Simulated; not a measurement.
# AlN (F-43m): In_Al, q = +1

Aim: the structure, spin and electronic states of In_Al in AlN (F-43m) with charge +1. The model is a cell of 54 host atoms with 1 Al taken out and 1 In put in.

Main program and level: unnamed code; plane-wave PAW DFT, r2SCAN; relaxation and single points of a defect supercell at fixed charge in a uniform background.

## 1. The structure

The cell holds 54 atoms: 26 Al, 27 N and 1 In. Its edges and angles: a = 9.269 Å, b = 9.269 Å, c = 9.269 Å, α = 60.0°, β = 60.0°, γ = 60.0°. It derives from AlN (space group F-43m). Nearest the centre at fractional (0.333, 0.667, 0.667): In35 at 0.00 Å, N34 at 1.89 Å, N30 at 1.89 Å, N18 at 1.89 Å, N36 at 1.89 Å, Al23 at 3.09 Å, Al31 at 3.09 Å, Al5 at 3.09 Å. The cell carries charge +1.

Coordinates:

```xyz
54
Lattice="0.0000 6.5542 6.5542 6.5542 0.0000 6.5542 6.5542 6.5542 0.0000" Properties=species:S:1:pos:R:3 pbc="T T T"
Al    0.0000    0.0000    0.0000
N     1.0924    1.0924    1.0924
Al    2.1847    2.1847    0.0000
N     3.2771    3.2771    1.0924
Al    4.3695    4.3695    0.0000
N     5.4618    5.4618    1.0924
Al    2.1847    0.0000    2.1847
N     3.2771    1.0924    3.2771
Al    4.3695    2.1847    2.1847
N     5.4618    3.2771    3.2771
Al    6.5542    4.3695    2.1847
N     7.6466    5.4618    3.2771
Al    4.3695    0.0000    4.3695
N     5.4618    1.0924    5.4618
Al    6.5542    2.1847    4.3695
N     7.6466    3.2771    5.4618
Al    8.7389    4.3695    4.3695
N     9.8313    5.4618    5.4618
Al    0.0000    2.1847    2.1847
N     1.0924    3.2771    3.2771
Al    2.1847    4.3695    2.1847
N     3.2771    5.4618    3.2771
Al    4.3695    6.5542    2.1847
N     5.4618    7.6466    3.2771
Al    2.1847    2.1847    4.3695
N     3.2771    3.2771    5.4618
Al    4.3695    4.3695    4.3695
N     5.4618    5.4618    5.4618
Al    6.5542    6.5542    4.3695
N     7.6466    7.6466    5.4618
Al    4.3695    2.1847    6.5542
N     5.4618    3.2771    7.6466
Al    6.5542    4.3695    6.5542
N     7.6466    5.4618    7.6466
In    8.7389    6.5542    6.5542
N     9.8313    7.6466    7.6466
Al    0.0000    4.3695    4.3695
N     1.0924    5.4618    5.4618
Al    2.1847    6.5542    4.3695
N     3.2771    7.6466    5.4618
Al    4.3695    8.7389    4.3695
N     5.4618    9.8313    5.4618
Al    2.1847    4.3695    6.5542
N     3.2771    5.4618    7.6466
Al    4.3695    6.5542    6.5542
N     5.4618    7.6466    7.6466
Al    6.5542    8.7389    6.5542
N     7.6466    9.8313    7.6466
Al    4.3695    4.3695    8.7389
N     5.4618    5.4618    9.8313
Al    6.5542    6.5542    8.7389
N     7.6466    7.6466    9.8313
Al    8.7389    8.7389    8.7389
N     9.8313    9.8313    9.8313
```

Screening for the image-charge correction: ε∞ = 4.64, ε0 = 8.51, computed on the host (DFPT, PBEsol, on the r2SCAN cell), and a cell off the functional's own equilibrium shifts the ionic part.

The cell's shortest repeat is 9.3 Å.

The run is spin-polarised, with the moment locked to 1 μB.

## 2. Relaxation, r2SCAN

Random displacements of about 0.05 Å break the site symmetry at the start, so that the relaxation can reach a distorted minimum if there is one. Forces are taken at one point at (¼, ¼, ¼). The cell holds 1 electron fewer than the neutral one, with a uniform background that keeps it neutral on the whole. The electron count is odd, so at least one spin is unpaired; this run locks the moment at 1 μB.

qp1_M1.relax/input.yaml

```yaml
crystal:
  lattice:
    - [0.0, 6.55418986, 6.55418986]
    - [6.55418986, 0.0, 6.55418986]
    - [6.55418986, 6.55418986, 0.0]
  atoms:
    - { symbol: Al, position: [0.0, 0.0, 0.0] }
    - { symbol: "N", position: [0.08333333, 0.08333333, 0.08333333] }
    - { symbol: Al, position: [0.0, 0.0, 0.33333333] }
    - { symbol: "N", position: [0.08333333, 0.08333333, 0.41666667] }
    - { symbol: Al, position: [0.0, 0.0, 0.66666667] }
    - { symbol: "N", position: [0.08333333, 0.08333333, 0.75] }
    - { symbol: Al, position: [0.0, 0.33333333, 0.0] }
    - { symbol: "N", position: [0.08333333, 0.41666667, 0.08333333] }
    - { symbol: Al, position: [0.0, 0.33333333, 0.33333333] }
    - { symbol: "N", position: [0.08333333, 0.41666667, 0.41666667] }
    - { symbol: Al, position: [0.0, 0.33333333, 0.66666667] }
    - { symbol: "N", position: [0.08333333, 0.41666667, 0.75] }
    - { symbol: Al, position: [0.0, 0.66666667, 0.0] }
    - { symbol: "N", position: [0.08333333, 0.75, 0.08333333] }
    - { symbol: Al, position: [0.0, 0.66666667, 0.33333333] }
    - { symbol: "N", position: [0.08333333, 0.75, 0.41666667] }
    - { symbol: Al, position: [0.0, 0.66666667, 0.66666667] }
    - { symbol: "N", position: [0.08333333, 0.75, 0.75] }
    - { symbol: Al, position: [0.33333333, 0.0, 0.0] }
    - { symbol: "N", position: [0.41666667, 0.08333333, 0.08333333] }
    - { symbol: Al, position: [0.33333333, 0.0, 0.33333333] }
    - { symbol: "N", position: [0.41666667, 0.08333333, 0.41666667] }
    - { symbol: Al, position: [0.33333333, 0.0, 0.66666667] }
    - { symbol: "N", position: [0.41666667, 0.08333333, 0.75] }
    - { symbol: Al, position: [0.33333333, 0.33333333, 0.0] }
    - { symbol: "N", position: [0.41666667, 0.41666667, 0.08333333] }
    - { symbol: Al, position: [0.33333333, 0.33333333, 0.33333333] }
    - { symbol: "N", position: [0.41666667, 0.41666667, 0.41666667] }
    - { symbol: Al, position: [0.33333333, 0.33333333, 0.66666667] }
    - { symbol: "N", position: [0.41666667, 0.41666667, 0.75] }
    - { symbol: Al, position: [0.33333333, 0.66666667, 0.0] }
    - { symbol: "N", position: [0.41666667, 0.75, 0.08333333] }
    - { symbol: Al, position: [0.33333333, 0.66666667, 0.33333333] }
    - { symbol: "N", position: [0.41666667, 0.75, 0.41666667] }
    - { symbol: In, position: [0.33333333, 0.66666667, 0.66666667] }
    - { symbol: "N", position: [0.41666667, 0.75, 0.75] }
    - { symbol: Al, position: [0.66666667, 0.0, 0.0] }
    - { symbol: "N", position: [0.75, 0.08333333, 0.08333333] }
    - { symbol: Al, position: [0.66666667, 0.0, 0.33333333] }
    - { symbol: "N", position: [0.75, 0.08333333, 0.41666667] }
    - { symbol: Al, position: [0.66666667, 0.0, 0.66666667] }
    - { symbol: "N", position: [0.75, 0.08333333, 0.75] }
    - { symbol: Al, position: [0.66666667, 0.33333333, 0.0] }
    - { symbol: "N", position: [0.75, 0.41666667, 0.08333333] }
    - { symbol: Al, position: [0.66666667, 0.33333333, 0.33333333] }
    - { symbol: "N", position: [0.75, 0.41666667, 0.41666667] }
    - { symbol: Al, position: [0.66666667, 0.33333333, 0.66666667] }
    - { symbol: "N", position: [0.75, 0.41666667, 0.75] }
    - { symbol: Al, position: [0.66666667, 0.66666667, 0.0] }
    - { symbol: "N", position: [0.75, 0.75, 0.08333333] }
    - { symbol: Al, position: [0.66666667, 0.66666667, 0.33333333] }
    - { symbol: "N", position: [0.75, 0.75, 0.41666667] }
    - { symbol: Al, position: [0.66666667, 0.66666667, 0.66666667] }
    - { symbol: "N", position: [0.75, 0.75, 0.75] }
  host:
    repeats: [3, 3, 3]
    atoms:
      - { symbol: Al, position: [0.0, 0.0, 0.0] }
      - { symbol: "N", position: [0.25, 0.25, 0.25] }
total_charge: 1
basis:
  ecutwfc: 500
  xc_grid: 2
hamiltonian:
  xc: r2scan
  pseudopotentials: { kind: paw, paw: { folder: soft_1 } }
kpoints:
  mp_grid: { grid: [1, 1, 1], shift: [0.25, 0.25, 0.25] }
magnetization:
  spin_polarized: true
  initial_magnetization: 1
  spin_locking: { lock_magnetization: hard }
scf:
  occupations: { method: fixed }
  max_iter: 60
output:
  forces: true
  charged_corrections:
    epsilon: 4.64
    static_epsilon: 8.51
    defect_position: [0.333333, 0.666667, 0.666667]
relax:
  f_tol: 0.02
  max_steps: 80
  random_displacement: { amplitude: 0.05, seed: 3253 }
checkpoint:
  write: "../qp1_M1.relax.run"
  compress: false
  write_wavefunctions: true
  write_every: 100000
```

Run with:

```
$ dft run input.yaml --threads 4 --pin off --max-ram 7536MiB --backend cpu --events-out ev --progress --plain --runs-dir out
```

Numbers of over 12 decimals in the logs are rounded to 6 here.

The log of the run:

```text
[... repeated set-up lines and file paths are left out, and long positions are rounded to six places ...]
Warning: This run holds its total moment fixed (magnetization.spin_locking.lock_magnetization: hard) and mixes its density by anderson or broyden (scf.mixing.algorithm, typed or taken by auto). [...]
Engine: dft, aarch64-unknown-linux-gnu
Pseudopotentials: kind: paw
Pseudopotential: Al, paw, valence charge 3, recommended cutoff 500 eV (meta_gga), soft_1/Al.paw
Pseudopotential: N, paw, valence charge 5, recommended cutoff 500 eV (meta_gga), soft_1/N.paw
Pseudopotential: In, paw, valence charge 13, recommended cutoff 500 eV (meta_gga), soft_1/In.paw
Functional definition: r2SCAN
  parameter k0 = 0.174
  parameter k1 = 0.065
  parameter a1 = 4.9479
  exchange = r2scan_x(k0 = k0, k1 = k1, a1 = a1)
  correlation = r2scan_c
Crystal: 54 atoms, lattice volume = 563.102 Å³
Basis set: ecut = 500 eV, 14331 PW (Γ), exchange–correlation on 144×144×144 points (8 copies of the dense FFT grid, shifted against one another)
Bands: 167, of which v1, the nominal top of the filled ones, is band 113 counted from 1 (112 counted from 0)
Symmetry: 1 space group operations
k-points: 1
Non-local potential: Al, projectors of the file, l = 0: 2, l = 1: 2, l = 2: 1
Non-local potential: N, projectors of the file, l = 0: 2, l = 1: 2, l = 2: 1
Non-local potential: In, projectors of the file, l = 0: 2, l = 1: 2, l = 2: 2, l = 3: 1
PAW form: soft (Blöchl's): semilocal exchange-correlation on the pseudo side does not see the compensation charge
PAW frozen core: Al, regenerated for the run's functional (the file was generated under x = pbe(κ = 0.804, μ = 0.219515), c = pbe(β = 0.066725))
PAW frozen core: N, regenerated for the run's functional (the file was generated under x = pbe(κ = 0.804, μ = 0.219515), c = pbe(β = 0.066725))
PAW frozen core: In, regenerated for the run's functional (the file was generated under x = pbe(κ = 0.804, μ = 0.219515), c = pbe(β = 0.066725))
PAW one-centre angular grid: Al, 302 points (default); XC on 160 Gauss nodes
PAW one-centre angular grid: N, 302 points (default); XC on 160 Gauss nodes
PAW one-centre angular grid: In, 590 points (default); XC on 160 Gauss nodes
Initial density: superposition of atomic densities (chi_scale 0.1, normalization cell, long waves kept (reshape's long-wave potential 0.18 eV rms))
Starting moments: Σ|m| = 1 μB on 54 of 54 sites
Initial wavefunctions: pseudopotential atomic-orbital guess
Functional: x = r2scan, c = r2scan; τ floored in thin density (d = 2e-4 eV/Å³)
SCF iter   1: F=—  HF=-30167.545341 eV  |F-HF|=—  |Δ(HF+E_count)|=         —  Δρ=7.07e-2 (↑7.07e-2 ↓6.95e-2)  dr2=1.37e2  dr2_τ=3.82e0  dr2_m=1.05e-1  M=1.000 μB ∫|m|=1.006 μB  β_m=1.20  ethr=3.10e-3  ⟨swp⟩=5.0  Hψ=1156  notcnv=0  defer=100
preconditioner: auto → Resta (q_TF=auto, 2.341 Å⁻¹)  ε∞=3.3  [insulator: Δε(μ)=0.039 eV  Ē_g=15.622 eV  n_scr=112 (ndim 8)  ℏωp=23.5 eV  f_vac=0.000  ε∞_Penn≈3.3]
spin=Collinear: Resta preconditioning applied to the charge; magnetization (m = ρ↑ − ρ↓) channel mixes plain (no charge-response kernel on spin).
SCF iter   2: F=—  HF=-30139.946378 eV  |F-HF|=—  |Δ(HF+E_count)|=    2.76e1  Δρ=3.64e-2 (↑3.64e-2 ↓3.63e-2)  dr2=3.71e1  dr2_τ=3.05e-1  dr2_m=5.65e-2  M=1.000 μB ∫|m|=1.172 μB  β_m=1.20  ethr=3.10e-3  ⟨swp⟩=3.0  Hψ=590  notcnv=0  defer=103  κ⁻¹=1.0e0(r=1)
SCF iter   3: F=—  HF=-30135.531456 eV  |F-HF|=—  |Δ(HF+E_count)|=    4.41e0  Δρ=1.87e-2 (↑1.81e-2 ↓1.87e-2)  dr2=5.00e0  dr2_τ=5.28e-2  dr2_m=3.85e-2  M=1.000 μB ∫|m|=1.239 μB  β_m=1.20  ethr=3.10e-3  ⟨swp⟩=3.0  Hψ=474  notcnv=0  defer=102  κ⁻¹=7.0e-2(r=2)
SCF iter   4: F=—  HF=-30135.970723 eV  |F-HF|=—  |Δ(HF+E_count)|=   4.39e-1  Δρ=1.25e-2 (↑1.25e-2 ↓1.24e-2)  dr2=1.83e0  dr2_τ=2.64e-2  dr2_m=4.55e-3  M=1.000 μB ∫|m|=1.173 μB  β_m=1.20  ethr=2.22e-3  ⟨swp⟩=2.0  Hψ=354  notcnv=0  defer=104  κ⁻¹=1.1e-2(r=3)
SCF iter   5: F=—  HF=-30136.179249 eV  |F-HF|=—  |Δ(HF+E_count)|=   2.09e-1  Δρ=6.63e-3 (↑4.50e-3 ↓6.63e-3)  dr2=5.33e-1  dr2_τ=7.28e-3  dr2_m=2.47e-2  M=1.000 μB ∫|m|=1.188 μB  β_m=1.20  ethr=8.15e-4  ⟨swp⟩=2.5  Hψ=320  notcnv=0  defer=103  κ⁻¹=1.7e-3(r=4)
SCF iter   6: F=—  HF=-30136.168381 eV  |F-HF|=—  |Δ(HF+E_count)|=   1.09e-2  Δρ=3.74e-3 (↑3.48e-3 ↓3.74e-3)  dr2=1.68e-1  dr2_τ=2.85e-3  dr2_m=2.70e-3  M=1.000 μB ∫|m|=1.175 μB  β_m=1.20  ethr=2.37e-4  ⟨swp⟩=2.0  Hψ=348  notcnv=0  defer=105  κ⁻¹=1.6e-3(r=5)
SCF iter   7: F=—  HF=-30136.191038 eV  |F-HF|=—  |Δ(HF+E_count)|=   2.27e-2  Δρ=1.36e-3 (↑1.35e-3 ↓1.36e-3)  dr2=2.47e-2  dr2_τ=4.96e-4  dr2_m=1.64e-3  M=1.000 μB ∫|m|=1.177 μB  β_m=1.20  ethr=7.49e-5  ⟨swp⟩=3.0  Hψ=519  notcnv=0  defer=105  κ⁻¹=3.5e-4(r=6)
SCF iter   8: F=—  HF=-30136.196632 eV  |F-HF|=—  |Δ(HF+E_count)|=   5.59e-3  Δρ=7.59e-4 (↑7.59e-4 ↓6.66e-4)  dr2=5.22e-3  dr2_τ=1.06e-4  dr2_m=2.71e-4  M=1.000 μB ∫|m|=1.170 μB  β_m=1.20  ethr=1.10e-5  ⟨swp⟩=2.0  Hψ=518  notcnv=0  defer=105  κ⁻¹=8.7e-5(r=7)
SCF iter   9: F=—  HF=-30136.198258 eV  |F-HF|=—  |Δ(HF+E_count)|=   1.63e-3  Δρ=4.22e-4 (↑3.84e-4 ↓4.22e-4)  dr2=1.97e-3  dr2_τ=3.16e-5  dr2_m=8.91e-5  M=1.000 μB ∫|m|=1.170 μB  β_m=1.20  ethr=2.32e-6  ⟨swp⟩=2.0  Hψ=463  notcnv=0  defer=105  κ⁻¹=1.4e-5(r=8)
[...]
relax step   7: F+E_penalty+E_count = -30140.29901690 eV  Δ(F+E_penalty+E_count) = -4.438e-4 eV  max|allowed force component| = 1.109e-2 eV/Å  Δτ_max = 0.0025 Å  (10 SCF iters, accepted)
NSCF: frozen V_eff on 1 k-points
the band table was solved once a step of the walk had ended and its energy, with any forces and stress, was formed, with the checks that follow a solve (1900 applications of the Hamiltonian). They found nothing against the state; [...]
iter 1 solved again at ethr=1.71e-12 eV; its pass at ethr=3.10e-3 eV (dr2=3.86e-9 eV) is discarded
SCF iter   1: F=—  HF=-30140.299017 eV  |F-HF|=—  |Δ(HF+E_count)|=         —  Δρ=5.88e-7 (↑3.85e-7 ↓5.88e-7)  dr2=3.79e-9  dr2_τ=5.70e-11  dr2_m=2.53e-10  M=1.000 μB ∫|m|=1.175 μB  β_m=1.20  ethr=1.71e-12  ⟨swp⟩=2.0  Hψ=1150  notcnv=0
SCF iter   2: F=-30140.299017 eV  HF=-30140.299017 eV  |F-HF|=3.24e-10  |Δ(HF+E_count)|=  8.99e-10  Δρ=3.67e-7 (↑2.97e-7 ↓3.67e-7)  dr2=2.01e-9  dr2_τ=1.50e-11  dr2_m=2.84e-11  M=1.000 μB ∫|m|=1.175 μB  ethr=1.68e-12  ⟨swp⟩=2.0  Hψ=567  notcnv=0
SCF 8 converged in 2 iterations: F = -30140.299017 eV  dr2 = 2.01e-9
NSCF: frozen V_eff on 1 k-points
the band table was solved once a step of the walk had ended and its energy, with any forces and stress, was formed, with the checks that follow a solve (1294 applications of the Hamiltonian). They found nothing against the state; [...]
SCF converged after 2 iterations
Stability not checked: this state was not tested for a lower state beside it, because the mixer in use, unlike msr1, does not test its closes by its own steps (another_mixer; see scf.mixing.algorithm and scf.lower_state_search)
Magnetization: 1.0000 μB (113.0000 up, 112.0000 down)
Absolute magnetization: 1.1806 μB (∫|ρ↑−ρ↓|, with the PAW one-centre terms)
Spin contamination: 0.0050 ħ² per cell (⟨S²⟩ above its minimum at these occupations)
Per-site moments (μB) at R_I (Å): [(-2.964996134891727e-5, 0.779608), (0.00152644, 0.777289), (-1.1376766478562717e-5, 0.779369), [... 51 left out ...]
Free energy (F): -30140.299017 eV
Harris-Foulkes:  -30140.299017 eV  (|F-HF|=3.24e-10)
Internal energy: -30140.299017 eV  (E = F + TS)
E sigma→0 (E₀):  -30140.299017 eV
Fermi energy:    7.098731 (↑ 7.025221, ↓ 7.098731) eV
--- Per-component energies (eV) ---
  E_band       = 309.295701
  E_kinetic    = 4455.150035
  E_local      = -7017.829365  (includes V_loc(G=0)·N_el)
  E_nonlocal   = 1496.947809
  E_hartree    = 2692.909297
  E_xc         = -2686.813035
  E_vxc        = -3231.593156  (∫ρ·V_xc dr)
  E_paw        = -20098.618878  (= ΣΔE_a)
  E_vpaw       = -953.014115  (= ΣTr[D̂ρ^β])
  E_aug_tail   = -0.000294  (compensation charges beyond the density's cutoff)
  E_vtau       = 173.816060  (kinetic-family band-sum trace: ∫τ·v_τ [+ j·A + Jᵃ·Aᵃ] dr)
  E_ewald      = -8980.649074
  E_core_change = -1.395511  (= ΣΔE_core)
  E_smearing   = -0.000000  (= −TS)
  E_closure    = -0.000000  (closes the sum)
  E_deformation_potential = 17.494236  (in the stress; not in F)
  Σ components = -30140.299017   (vs F -30140.299017, Δ=0.00e0)
--- Forces (eV/Å), atoms counted from 1 ---
  atom   1  Al     0.00071670    -0.00276931     0.00006244
  atom   2  N     -0.00011768     0.00145933     0.00242990
  [... 2 atoms left out ...]
  atom   5  Al     0.00043919     0.00164687    -0.00743143
  [... 7 atoms left out ...]
  atom  13  Al    -0.00082264    -0.00743546    -0.00153829
  [... 4 atoms left out ...]
  atom  18  N      0.00058488    -0.00019087     0.00704551
  [... 4 atoms left out ...]
  atom  23  Al     0.00178392     0.00120732    -0.00146295
  [... 6 atoms left out ...]
  atom  30  N      0.00358911    -0.00978748     0.00960895
  atom  31  Al     0.00298643    -0.00464182    -0.00088843
  [... 2 atoms left out ...]
  atom  34  N     -0.00729353    -0.00533007     0.00694921
  atom  35  In    -0.00269941     0.00965491    -0.01075646
  atom  36  N     -0.00063199    -0.00102593     0.00284110
  [... 16 atoms left out ...]
  atom  53  Al     0.00396277    -0.00273215    -0.00057049
  [... 1 atom left out ...]
  max |Σ_I F_I| component: 1.44e-2 eV/Å
--- Charged-cell corrections in eV (Makov–Payne, q = +1.000 e, ε = 8.510) ---
  F (periodic)     = -30140.299017  (uncorrected; the corrections below are reported, never added to it)
  E_corr1          = +0.295917  (monopole, q²α_M/2εL)
  F Makov-Payne    = -30140.003100  (F + E_corr1; no measured alignment; for a localised charge, not one spread in a band: unchecked)
  no potential alignment in this run, which stands beside a crystal: run the host's input off dft write-host-input, and read the two finished runs by dft place-levels (neither reads a slab, a wire or a sheet, whose cell leaves a vacuum)
--- Band table (eV) ---
  k-point 0 ↑: bands = ["-8.7362", "-8.1904", "-8.0499", "-7.9878", [... 159 left out ...] "18.3931", "18.4320", "18.9637", "19.1059"]
  k-point 0 ↓: bands = ["-8.6524", "-8.0136", "-7.8707", "-7.8553", [... 159 left out ...] "18.4381", "18.4520", "18.9713", "19.1161"]
--- Relaxed structure (7 steps of the walk, 7 accepted, 0 SCFs on fresh bases) ---
  F+E_penalty+E_count = -30140.29901690 eV   max|allowed force component| = 1.109e-2 eV/Å
  atoms:
    - { symbol: Al, position: [0.000349, -0.000227, 0.000482] }
    - { symbol: N, position: [0.084043, 0.083596, 0.083465] }
    [... 2 atoms left out ...]
    - { symbol: Al, position: [-0.001355, 0.004453, 0.665477] }
    [... 7 atoms left out ...]
    - { symbol: Al, position: [-0.004255, 0.666888, 0.005130] }
    [... 4 atoms left out ...]
    - { symbol: N, position: [0.059351, 0.756047, 0.759098] }
    [... 4 atoms left out ...]
    - { symbol: Al, position: [0.333966, 0.003470, 0.666703] }
    [... 6 atoms left out ...]
    - { symbol: N, position: [0.426816, 0.386058, 0.759919] }
    - { symbol: Al, position: [0.333343, 0.666880, 0.004557] }
    [... 2 atoms left out ...]
    - { symbol: N, position: [0.425933, 0.756000, 0.392776] }
    - { symbol: In, position: [0.333904, 0.668578, 0.666824] }
    - { symbol: N, position: [0.426110, 0.757328, 0.759074] }
    [... 16 atoms left out ...]
    - { symbol: Al, position: [0.671647, 0.666957, 0.666142] }
    [... 1 atom left out ...]
```

Wall time 2.7 min (4 threads of Arm Neoverse V1, shared host); peak memory 1.9 GiB; 11 min of CPU time.

The steps of the relaxation:

| step | energy less that of the first step (eV) | largest force component (eV/Å) |
| --- | --- | --- |
| 1 | 0.0000 | 5.4419 |
| 2 | -3.4216 | 1.5341 |
| 3 | -3.8174 | 1.5810 |
| 4 | -3.8735 | 1.1992 |
| 5 | -4.0871 | 0.2174 |
| 6 | -4.0997 | 0.0485 |
| 7 | -4.1002 | 0.0111 |

The atoms that moved most (Å, from the sites as typed, ahead of the random displacement, the mean shift of all atoms taken out):

| atom | dx | dy | dz | length |
| --- | --- | --- | --- | --- |
| N30 | -0.135 | 0.127 | -0.137 | 0.230 |
| N36 | 0.108 | 0.116 | 0.107 | 0.192 |
| N18 | 0.100 | -0.103 | -0.120 | 0.187 |
| N34 | -0.117 | -0.101 | 0.098 | 0.183 |
| Al29 | -0.043 | -0.025 | -0.043 | 0.066 |
| Al25 | 0.033 | 0.032 | -0.035 | 0.058 |
| Al47 | -0.035 | 0.031 | 0.034 | 0.058 |
| Al17 | -0.010 | -0.036 | -0.031 | 0.049 |

The largest force component ends at 0.0111 eV/Å, within the tolerance of 0.02 eV/Å. The energy fell by 4.10 eV, counted from the randomly displaced start.

Neighbours of In35 at the end:

| atom | distance (Å) |
| --- | --- |
| N36 | 2.068 |
| N34 | 2.074 |
| N18 | 2.078 |
| N30 | 2.138 |
| Al23 | 3.104 |
| Al5 | 3.110 |
| Al21 | 3.110 |
| Al53 | 3.120 |
| Al31 | 3.120 |
| Al51 | 3.134 |
| Al13 | 3.135 |
| Al33 | 3.146 |
| Al47 | 3.146 |
| Al17 | 3.147 |
| Al25 | 3.147 |
| Al29 | 3.171 |

[end of part 1 of 2]

[Logs are printed without paths, hosts, clocks, repeated set-up lines and the standing remarks that a program may print on its own settings, such as how far it seeks lower states.]

[Hosts, paths, dates, database ids (printed as entryN), source tags and the programs' standing remarks are cut or masked in the printed files.]

[A defect's name tells the site on which it was built; relaxed atoms can leave that site.]

[For some hosts the program warned that the k-mesh of the response run may be too coarse for force constants and the static dielectric constant; such warnings are not shown here.]
